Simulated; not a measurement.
Computed results, one entry a study.

**In (I4/mmm, 1 atom in the cell): relaxing the cell for a phonon run**

Symmetry: I4/mmm, No. 139, tetragonal system. The conventional cell has a = 3.189 Å, b = 3.189 Å, c = 5.022 Å, α = 90.00°, β = 90.00°, γ = 90.00°. In has 12 In at 3.19 to 3.37 Å nearest.

| Property | Result |
| --- | --- |
| method | DFT PBEsol, scalar-relativistic, plane waves, PAW |
| program | unnamed code |
| settings of one run | cutoff 420 eV, 16×16×16 k-mesh, Methfessel-Paxton occupations, smearing width 0.15 eV |
| cost | 3 runs, 31 s in all on 4 threads of Arm Neoverse N1, shared host (the runs of this entry) |
| space group after relaxation (within 0.01 Å) | I4/mmm |
| lattice constant a | 3.189 Å |
| lattice constant b | 3.189 Å |
| lattice constant c | 5.022 Å |
| volume per atom | 25.5 Å³ |

The forces vanish by symmetry and the pressure is -0.003 GPa, within the tolerances set. The cell now holds 25.54 Å³/atom. The relaxation keeps the symmetry of its start, so it says nothing on stability against lower symmetry.

[Hosts, paths, dates, database ids (printed as entryN), source tags and the programs' standing remarks are cut or masked in the printed files.]
